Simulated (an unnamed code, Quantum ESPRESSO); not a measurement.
## Ta: vibrational entropy S against temperature, fitted and tested on a withheld row

System: Ta, 1 Ta in the cell, space group Im-3m. Cell as run: a = 2.875, b = 2.875, c = 2.875 Å, angles 70.5, 109.5, 70.5°, 1 atoms.

Method: DFT PBE, scalar-relativistic, plane waves, PseudoDojo norm-conserving pseudopotentials (Quantum ESPRESSO 7.5). Settings shared by all rows: cutoff 58 Ry, 16×16×16 k-mesh, Gaussian occupations, smearing width 0.02 Ry, 4×4×4 q-mesh, acoustic sum rule “crystal”, DOS mesh 19×19×19. λ is 0.99 by Gaussian broadening on the dense mesh and 0.91 by the unnamed code's sums without a broadening; neither is converged in the meshes. These are harmonic frequencies at zero temperature: anharmonic shifts and linewidths and thermal expansion are left out. Spin-orbit coupling is left out, which can matter for the heavy elements here. The cutoff lies under the value recommended for these files.

Harmonic thermodynamic functions per atom, summed over the density of states scaled to three modes an atom; melting is ignored.

Results; the value marked ? is withheld:

| temperature (K) | vibrational entropy S (J/mol-atom/K) |
| --- | --- |
| 0 | 0.00 |
| 50 | 5.67 |
| 100 | 16.86 |
| 200 | 32.17 |
| 300 | 41.89 |
| 400 | 48.93 |
| 500 | 54.43 |
| 600 | ? |
| 700 | 62.77 |
| 800 | 66.08 |
| 900 | 69.01 |
| 1000 | 71.63 |

Fit the rows given and predict the vibrational entropy S at temperature = 600 K.

**Law.** At high temperature the harmonic entropy is S = 3R [ln(T/θ₀) + 1] + b/T², with kθ₀ the geometric mean of ħω, so S − 3R ln T is a straight line in 1/T² (3R = 24.943 J/(mol K), T in K). Only rows from 300 K up are used. In symbols, S − 3R ln T = c0 + c1 (10⁴/T²), with vibrational entropy S in J/mol-atom/K.

**Fit.** Least squares on 7 rows: the means are 0.0388556 for 10⁴/T² and -100.588 for S − 3R ln T; the sums about the means are Sxx = 0.00819644 and Sxy = 0.0235564. So c1 = Sxy/Sxx = 2.874 and c0 = -100.588 − c1 × 0.0388556 = -100.699.

| temperature (K) | 10⁴/T² | S − 3R ln T | computed | fit | computed − fit |
| --- | --- | --- | --- | --- | --- |
| 300 | 0.11111 | -100.3817 | 41.89 | 41.892 | -0.002 |
| 400 | 0.0625 | -100.5175 | 48.93 | 48.928 | 0.002 |
| 500 | 0.04 | -100.5835 | 54.43 | 54.429 | 0.001 |
| 700 | 0.020408 | -100.6362 | 62.77 | 62.766 | 0.004 |
| 800 | 0.015625 | -100.6569 | 66.08 | 66.083 | -0.003 |
| 900 | 0.012346 | -100.6649 | 69.01 | 69.011 | -0.001 |
| 1000 | 0.01 | -100.6729 | 71.63 | 71.633 | -0.003 |

The intercept is 3R (1 − ln θ₀), so θ₀ = exp(1 − c0/3R) = 154 K, or 107 cm⁻¹.

**Prediction.** At temperature = 600 K, 10⁴/T² = 0.027778, the fit gives S − 3R ln T = -100.6192, so the law predicts 58.942 J/mol-atom/K. The computed value is 58.94 J/mol-atom/K, within one unit of its last digit of the prediction. The row lies between fitted rows, so this is an interpolation.

Measured cost of this study's runs, whether or not they are used above (PBE, Ta, 1 atom, k-mesh 16×16×16, cutoff 58 Ry, q-mesh 4×4×4), on shared hosts:

| program | run | hardware | wall time |
| --- | --- | --- | --- |
| Quantum ESPRESSO's ph.x | phonons by linear response | 4 MPI ranks of Arm Neoverse V1 | 43 min |
| Quantum ESPRESSO's matdyn.x | phonon density of states, Eliashberg function | 1 thread of Arm Neoverse V1 | 24 s |

Each time is that of one step. Some steps read the files of earlier runs, which need not all be listed here.

[Hosts, paths, dates, database ids (printed as entryN), source tags and the programs' standing remarks are cut or masked in the printed files.]
